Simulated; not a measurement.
## V_H in MgH2 (P4_2/mnm), charge −1

How does the lattice of MgH2 (P4_2/mnm) respond to V_H at charge −1, and which states lie at the filling edge? The model is a cell of 72 host atoms with 1 H taken out.

Program: an electronic-structure code. Level of theory: plane-wave PAW DFT, PBEsol and r2SCAN; relaxation and single points of a defect supercell at fixed charge in a uniform background. Results are calculated unless marked as measured.

### Step 1. The starting structure

The cell holds 71 atoms: 24 Mg and 47 H. Cell: a = 8.954 Å, b = 8.954 Å, c = 9.023 Å, α = 90.0°, β = 90.0°, γ = 90.0°. It derives from MgH2 (space group P4_2/mnm). Nearest the centre at fractional (0.402, 0.598, 0.500): Mg25 at 1.93 Å, Mg67 at 1.95 Å, Mg61 at 1.95 Å, H47 at 2.48 Å, H15 at 2.74 Å, H70 at 2.74 Å, H9 at 2.74 Å, H64 at 2.74 Å. The cell carries charge −1.

Structure file:

```xyz
71
Lattice="8.9544 0.0000 0.0000 0.0000 8.9544 0.0000 0.0000 0.0000 9.0232" Properties=species:S:1:pos:R:3 pbc="T T T"
Mg    2.2386    2.2386    1.5039
Mg    0.0000    0.0000    0.0000
H     3.1141    3.1141    0.0000
H     3.6017    0.8755    1.5039
H     1.3631    1.3631    0.0000
H     0.8755    3.6017    1.5039
Mg    2.2386    2.2386    4.5116
Mg    0.0000    0.0000    3.0077
H     3.1141    3.1141    3.0077
H     3.6017    0.8755    4.5116
H     1.3631    1.3631    3.0077
H     0.8755    3.6017    4.5116
Mg    2.2386    2.2386    7.5194
Mg    0.0000    0.0000    6.0155
H     3.1141    3.1141    6.0155
H     3.6017    0.8755    7.5194
H     1.3631    1.3631    6.0155
H     0.8755    3.6017    7.5194
Mg    2.2386    6.7158    1.5039
Mg    0.0000    4.4772    0.0000
H     3.1141    7.5913    0.0000
H     3.6017    5.3527    1.5039
H     1.3631    5.8403    0.0000
H     0.8755    8.0789    1.5039
Mg    2.2386    6.7158    4.5116
Mg    0.0000    4.4772    3.0077
H     3.1141    7.5913    3.0077
H     1.3631    5.8403    3.0077
H     0.8755    8.0789    4.5116
Mg    2.2386    6.7158    7.5194
Mg    0.0000    4.4772    6.0155
H     3.1141    7.5913    6.0155
H     3.6017    5.3527    7.5194
H     1.3631    5.8403    6.0155
H     0.8755    8.0789    7.5194
Mg    6.7158    2.2386    1.5039
Mg    4.4772    0.0000    0.0000
H     7.5913    3.1141    0.0000
H     8.0789    0.8755    1.5039
H     5.8403    1.3631    0.0000
H     5.3527    3.6017    1.5039
Mg    6.7158    2.2386    4.5116
Mg    4.4772    0.0000    3.0077
H     7.5913    3.1141    3.0077
H     8.0789    0.8755    4.5116
H     5.8403    1.3631    3.0077
H     5.3527    3.6017    4.5116
Mg    6.7158    2.2386    7.5194
Mg    4.4772    0.0000    6.0155
H     7.5913    3.1141    6.0155
H     8.0789    0.8755    7.5194
H     5.8403    1.3631    6.0155
H     5.3527    3.6017    7.5194
Mg    6.7158    6.7158    1.5039
Mg    4.4772    4.4772    0.0000
H     7.5913    7.5913    0.0000
H     8.0789    5.3527    1.5039
H     5.8403    5.8403    0.0000
H     5.3527    8.0789    1.5039
Mg    6.7158    6.7158    4.5116
Mg    4.4772    4.4772    3.0077
H     7.5913    7.5913    3.0077
H     8.0789    5.3527    4.5116
H     5.8403    5.8403    3.0077
H     5.3527    8.0789    4.5116
Mg    6.7158    6.7158    7.5194
Mg    4.4772    4.4772    6.0155
H     7.5913    7.5913    6.0155
H     8.0789    5.3527    7.5194
H     5.8403    5.8403    6.0155
H     5.3527    8.0789    7.5194
```

Screening for the image-charge correction: ε∞ = (4.16, 4.16, 4.21), ε0 = (11.89, 11.89, 8.50), from a response run on this crystal (DFPT, PBEsol) at that run's own cell.

The cell's shortest repeat is 9.0 Å.

### Step 2. Relaxing the atoms, PBEsol

Each atom starts 0.05 Å or so off its site in a random direction: a symmetric start keeps its symmetry, and would miss off-centre moves and Jahn–Teller distortions. Forces are taken at one point at (¼, ¼, ¼). The cell holds 1 electron more than the neutral one, with a uniform background that keeps it neutral on the whole.

Input file qm1.relax/input.yaml:

```yaml
crystal:
  lattice:
    - [4.47718515, 0.0, 0.0]
    - [0.0, 4.47718515, 0.0]
    - [0.0, 0.0, 3.0077407]
  atoms:
    - { symbol: Mg, position: [0.5, 0.5, 0.5] }
    - { symbol: Mg, position: [0.0, 0.0, 0.0] }
    - { symbol: H, position: [0.69554375, 0.69554375, 0.0] }
    - { symbol: H, position: [0.80445625, 0.19554375, 0.5] }
    - { symbol: H, position: [0.30445625, 0.30445625, 0.0] }
    - { symbol: H, position: [0.19554375, 0.80445625, 0.5] }
  supercell: [2, 2, 3]
  defects: [{ vacancy: 27 }]
total_charge: -1
basis:
  ecutwfc: 420
  xc_grid: 2
hamiltonian:
  xc: pbesol
kpoints:
  mp_grid: { grid: [1, 1, 1], shift: [0.25, 0.25, 0.25] }
scf:
  occupations: { method: fixed }
  max_iter: 80
output:
  forces: true
  charged_corrections: { epsilon: [4.16, 4.16, 4.21], static_epsilon: [11.89, 11.89, 8.5] }
relax:
  f_tol: 0.02
  max_steps: 80
  random_displacement: { amplitude: 0.05, seed: 7334 }
checkpoint:
  write: "../qm1.relax.run"
  compress: false
  write_wavefunctions: true
  write_every: 100000
```

The run is started by

```bash
dft run input.yaml --threads 4 --pin off --max-ram 7536MiB --backend cpu --events-out ev --progress --plain --runs-dir out
```

Numbers of over 12 decimals in the logs are rounded to 6 here.

Output:

```text
[... repeated set-up lines and file paths are left out, and long positions are rounded to six places ...]
Engine: dft, aarch64-unknown-linux-gnu
Pseudopotentials: kind: paw
Pseudopotential: Mg, paw, valence charge 10, recommended cutoff 420 eV (normal), Mg.paw
Pseudopotential: H, paw, valence charge 1, recommended cutoff 420 eV (normal), H.paw
Functional definition: PBEsol
  exchange = pbesol_x
  correlation = pbesol_c
Crystal: 71 atoms, lattice volume = 723.489 Å³
Basis set: ecut = 420 eV, 14111 PW (Γ), exchange–correlation on 120×120×128 points (8 copies of the dense FFT grid, shifted against one another)
Bands: 215, of which v1, the nominal top of the filled ones, is band 144 counted from 1 (143 counted from 0)
Symmetry: 1 space group operations
k-points: 1
Non-local potential: Mg, projectors of the file, l = 0: 3, l = 1: 2, l = 2: 1
Non-local potential: H, projectors of the file, l = 0: 2, l = 1: 1
PAW form: soft (Blöchl's): semilocal exchange-correlation on the pseudo side does not see the compensation charge
PAW frozen core: Mg, regenerated for the run's functional, and the local potential with it (the file was generated under x = pbe(κ = 0.804, μ = 0.219515), c = pbe(β = 0.066725))
PAW one-centre angular grid: Mg, 110 points (default); XC on 64 Gauss nodes
PAW one-centre angular grid: H, 110 points (default); XC on 64 Gauss nodes
Initial density: superposition of atomic densities (neutral atoms scaled as one to the charged cell's electrons: chi_scale 0, normalization atom), corrected by the library's trained network
Initial wavefunctions: pseudopotential atomic-orbital guess
Functional: x = pbesol(κ = 0.804, μ = 0.123457), c = pbesol(β = 0.046)
SCF iter   1: F=—  HF=-46632.049239 eV  |F-HF|=—  |Δ(HF+E_count)|=         —  Δρ=1.44e-2  dr2=3.39e0  ethr=1.77e-3  ⟨swp⟩=5.0  Hψ=607  notcnv=0  defer=68
preconditioner: auto → Resta (q_TF=auto, 2.340 Å⁻¹)  ε∞=2.6  [insulator: Δε(μ)=1.552 eV  Ē_g=10.576 eV  n_scr=170 (ndim 8)  ℏωp=13.5 eV  f_vac=0.000  ε∞_Penn≈2.6]
SCF iter   2: F=—  HF=-46631.113326 eV  |F-HF|=—  |Δ(HF+E_count)|=   9.36e-1  Δρ=6.87e-3  dr2=6.56e-1  ethr=1.18e-3  ⟨swp⟩=2.0  Hψ=229  notcnv=0  defer=67
SCF iter   3: F=—  HF=-46630.907751 eV  |F-HF|=—  |Δ(HF+E_count)|=   2.06e-1  Δρ=1.24e-3  dr2=1.84e-2  ethr=2.28e-4  ⟨swp⟩=2.0  Hψ=275  notcnv=0  defer=69
SCF iter   4: F=—  HF=-46630.905068 eV  |F-HF|=—  |Δ(HF+E_count)|=   2.68e-3  Δρ=2.68e-4  dr2=1.46e-3  ethr=6.37e-6  ⟨swp⟩=3.0  Hψ=199  notcnv=0  defer=69
SCF iter   5: F=—  HF=-46630.905135 eV  |F-HF|=—  |Δ(HF+E_count)|=   6.73e-5  Δρ=7.01e-5  dr2=4.72e-5  ethr=5.06e-7  ⟨swp⟩=4.0  Hψ=360  notcnv=0  defer=69
SCF iter   6: F=-46630.905145 eV  HF=-46630.905146 eV  |F-HF|=1.11e-6  |Δ(HF+E_count)|=   1.09e-5  Δρ=1.71e-5  dr2=4.10e-6  ethr=3.47e-9  ⟨swp⟩=5.0  Hψ=555  notcnv=0
SCF 1 converged in 6 iterations: F = -46630.905145 eV  dr2 = 4.10e-6
  greatest PAW one-centre occupation: 1.000 electrons in one spin orbital (limit 2), on the Mg atom at site 18 (counted from 0), in its partial waves of l = 0
relax step   1: F+E_penalty+E_count = -46630.90514481 eV  Δ(F+E_penalty+E_count) = +0.000e0 eV  max|allowed force component| = 1.071e0 eV/Å  Δτ_max = 0.0000 Å  (6 SCF iters, dr2 threshold 1.00e-5 eV, accepted)
[... the SCF cycles and remarks between the steps are left out from here to the last step ...]
relax step   2: F+E_penalty+E_count = -46631.73904966 eV  Δ(F+E_penalty+E_count) = -8.339e-1 eV  max|allowed force component| = 2.473e-1 eV/Å  Δτ_max = 0.1948 Å  (5 SCF iters, dr2 threshold 7.16e-5 eV, accepted)
relax step   3: F+E_penalty+E_count = -46631.72628047 eV  Δ(F+E_penalty+E_count) = +1.277e-2 eV  max|allowed force component| = 2.457e-1 eV/Å  Δτ_max = 0.2000 Å  (5 SCF iters, dr2 threshold 3.82e-6 eV, rejected (line search))
relax step   4: F+E_penalty+E_count = -46631.81979864 eV  Δ(F+E_penalty+E_count) = -8.075e-2 eV  max|allowed force component| = 3.833e-2 eV/Å  Δτ_max = 0.0767 Å  (6 SCF iters, accepted)
SCF iter   1: F=—  HF=-46631.823159 eV  |F-HF|=—  |Δ(HF+E_count)|=         —  Δρ=1.01e-3  dr2=6.10e-3  ethr=1.96e-5  ⟨swp⟩=5.0  Hψ=330  notcnv=0  defer=67
SCF iter   2: F=—  HF=-46631.821933 eV  |F-HF|=—  |Δ(HF+E_count)|=   1.23e-3  Δρ=5.32e-4  dr2=1.70e-3  ethr=2.12e-6  ⟨swp⟩=1.0  Hψ=223  notcnv=0  defer=67
SCF iter   3: F=—  HF=-46631.821475 eV  |F-HF|=—  |Δ(HF+E_count)|=   4.58e-4  Δρ=2.99e-5  dr2=6.82e-6  ethr=5.89e-7  ⟨swp⟩=2.0  Hψ=197  notcnv=0  defer=66
SCF iter   4: F=—  HF=-46631.821880 eV  |F-HF|=—  |Δ(HF+E_count)|=   4.05e-4  Δρ=1.01e-5  dr2=5.41e-7  ethr=2.37e-9  ⟨swp⟩=2.0  Hψ=267  notcnv=0  defer=66
SCF iter   5: F=-46631.821880 eV  HF=-46631.821880 eV  |F-HF|=2.44e-9  |Δ(HF+E_count)|=   2.19e-7  Δρ=1.46e-6  dr2=1.34e-8  ethr=3.47e-11  ⟨swp⟩=4.0  Hψ=553  notcnv=0
SCF 5 converged in 5 iterations: F = -46631.821880 eV  dr2 = 1.34e-8
relax step   5: F+E_penalty+E_count = -46631.82188019 eV  Δ(F+E_penalty+E_count) = -2.082e-3 eV  max|allowed force component| = 8.719e-3 eV/Å  Δτ_max = 0.0233 Å  (5 SCF iters, accepted)
NSCF: frozen V_eff on 1 k-points
the band table was solved once a step of the walk had ended and its energy, with any forces and stress, was formed, with the checks that follow a solve (1040 applications of the Hamiltonian). They found nothing against the state; [...]
SCF converged after 5 iterations
Free energy (F): -46631.821880 eV
Harris-Foulkes:  -46631.821880 eV  (|F-HF|=2.44e-9)
Internal energy: -46631.821880 eV  (E = F + TS)
E sigma→0 (E₀):  -46631.821880 eV
Fermi energy:    4.309594 eV
--- Per-component energies (eV) ---
  E_band       = -8951.962341
  E_kinetic    = 2475.576368
  E_local      = -41225.790210  (includes V_loc(G=0)·N_el)
  E_nonlocal   = 2366.386136
  E_hartree    = 14772.802959
  E_xc         = -1119.084112
  E_vxc        = -1454.549391  (∫ρ·V_xc dr)
  E_paw        = -6765.794292  (= ΣΔE_a)
  E_vpaw       = -659.132760  (= ΣTr[D̂ρ^β])
  E_aug_tail   = -0.059817  (compensation charges beyond the density's cutoff)
  E_ewald      = -17137.271607
  E_core_change = 1.412694  (= ΣΔE_core)
  E_smearing   = -0.000000  (= −TS)
  E_closure    = -0.000000  (closes the sum)
  E_deformation_potential = -10.098137  (in the stress; not in F)
  Σ components = -46631.821880   (vs F -46631.821880, Δ=0.00e0)
--- Forces (eV/Å), atoms counted from 1 ---
  atom   1  Mg    -0.00133031     0.00332586     0.00074668
  atom   2  Mg     0.00009625    -0.00079495     0.00006288
  [... 6 atoms left out ...]
  atom   9  H      0.00435125    -0.00335677    -0.00164603
  [... 5 atoms left out ...]
  atom  15  H     -0.00131640     0.00223910    -0.00241818
  [... 9 atoms left out ...]
  atom  25  Mg     0.00048080     0.00112077    -0.00044508
  [... 2 atoms left out ...]
  atom  28  H      0.00248027     0.00112939     0.00008119
  [... 3 atoms left out ...]
  atom  32  H     -0.00040290    -0.00162977    -0.00010509
  [... 1 atom left out ...]
  atom  34  H      0.00352940    -0.00120555    -0.00086289
  [... 12 atoms left out ...]
  atom  47  H      0.00101279    -0.00070537    -0.00051849
  [... 13 atoms left out ...]
  atom  61  Mg     0.00021446    -0.00288903    -0.00182483
  [... 5 atoms left out ...]
  atom  67  Mg     0.00306045     0.00062642     0.00221163
  [... 2 atoms left out ...]
  atom  70  H      0.00313875    -0.00264109    -0.00007264
  [... 1 atom left out ...]
  max |Σ_I F_I| component: 4.20e-5 eV/Å
--- Charged-cell corrections in eV (Makov–Payne, q = -1.000 e, ε = [11.890, 11.890, 8.500]) ---
  F (periodic)     = -46631.821880  (uncorrected; the corrections below are reported, never added to it)
  E_corr1          = +0.211756  (monopole, q²α_M/2ε̄L, of the cell on which ε is isotropic)
  F Makov-Payne    = -46631.610124  (F + E_corr1; no measured alignment; for a localised charge, not one spread in a band: unchecked)
  no potential alignment in this run, which stands beside a crystal: run the host's input off dft write-host-input, and read the two finished runs by dft place-levels (neither reads a slab, a wire or a sheet, whose cell leaves a vacuum)
--- Band table (eV) ---
  k-point 0: bands = ["-71.3806", "-71.3794", "-71.3771", "-71.3765", [... 207 left out ...] "12.8304", "12.8613", "12.9222", "12.9768"]
--- Relaxed structure (5 steps of the walk, 4 accepted, 0 SCFs on fresh bases) ---
  F+E_penalty+E_count = -46631.82188019 eV   max|allowed force component| = 8.719e-3 eV/Å
  atoms:
    - { symbol: Mg, position: [0.248891, 0.248822, 0.166915] }
    - { symbol: Mg, position: [-0.004052, 0.003368, 5.4526644537669716e-5] }
    [... 6 atoms left out ...]
    - { symbol: H, position: [0.347978, 0.344268, 0.329277] }
    [... 5 atoms left out ...]
    - { symbol: H, position: [0.350833, 0.341076, 0.671377] }
    [... 9 atoms left out ...]
    - { symbol: Mg, position: [0.271414, 0.727772, 0.500080] }
    [... 2 atoms left out ...]
    - { symbol: H, position: [0.146605, 0.655402, 0.328504] }
    [... 3 atoms left out ...]
    - { symbol: H, position: [0.343853, 0.852638, 0.671594] }
    [... 1 atom left out ...]
    - { symbol: H, position: [0.145923, 0.656427, 0.671756] }
    [... 12 atoms left out ...]
    - { symbol: H, position: [0.599299, 0.399909, 0.500051] }
    [... 13 atoms left out ...]
    - { symbol: Mg, position: [0.488970, 0.510881, 0.341643] }
    [... 5 atoms left out ...]
    - { symbol: Mg, position: [0.488377, 0.510244, 0.658446] }
    [... 2 atoms left out ...]
    - { symbol: H, position: [0.655101, 0.651127, 0.670877] }
    [... 1 atom left out ...]
```

Wall time 29 s (4 threads of Arm Neoverse V1, shared host); peak memory 1.1 GiB.

Step by step:

```
step  energy less that of the first step (eV)  largest force component (eV/Å)
   1                                   0.0000                          1.0706
   2                                  -0.8339                          0.2473
   3                                  -0.8211                          0.2457
   4                                  -0.9147                          0.0383
   5                                  -0.9167                          0.0087
```

Relaxation step 3 was tried and not accepted.

The atoms that moved most (Å, from the sites as typed, ahead of the random displacement, the mean shift of all atoms taken out):

```
atom      dx      dy      dz  length
Mg25   0.197  -0.198   0.000   0.279
Mg61  -0.093   0.099   0.074   0.155
Mg67  -0.099   0.093  -0.075   0.155
 H29   0.067  -0.067   0.000   0.095
 H15   0.033  -0.059   0.042   0.079
 H64   0.058  -0.033  -0.042   0.079
 H34  -0.051   0.039   0.045   0.079
 H27  -0.038   0.051  -0.045   0.077
```

The largest force component ends at 0.0087 eV/Å, within the tolerance of 0.02 eV/Å. The energy fell by 0.92 eV, counted from the randomly displaced start.

The atoms nearest to the centre after the run:

```
atom  distance (Å)
Mg25         1.651
Mg61         1.803
Mg67         1.804
 H47         2.501
 H70         2.781
  H9         2.786
 H64         2.801
 H32         2.807
 H15         2.808
 H28         2.811
 H27         2.813
 H34         2.819
```

(Continued in part 2 of 2.)

[Logs are printed without paths, hosts, clocks, repeated set-up lines and the standing remarks that a program may print on its own settings, such as how far it seeks lower states.]

[Hosts, paths, dates, database ids (printed as entryN), source tags and the programs' standing remarks are cut or masked in the printed files.]

[A defect's name tells the site on which it was built; relaxed atoms can leave that site.]

[For some hosts the program warned that the k-mesh of the response run may be too coarse for force constants and the static dielectric constant; such warnings are not shown here.]
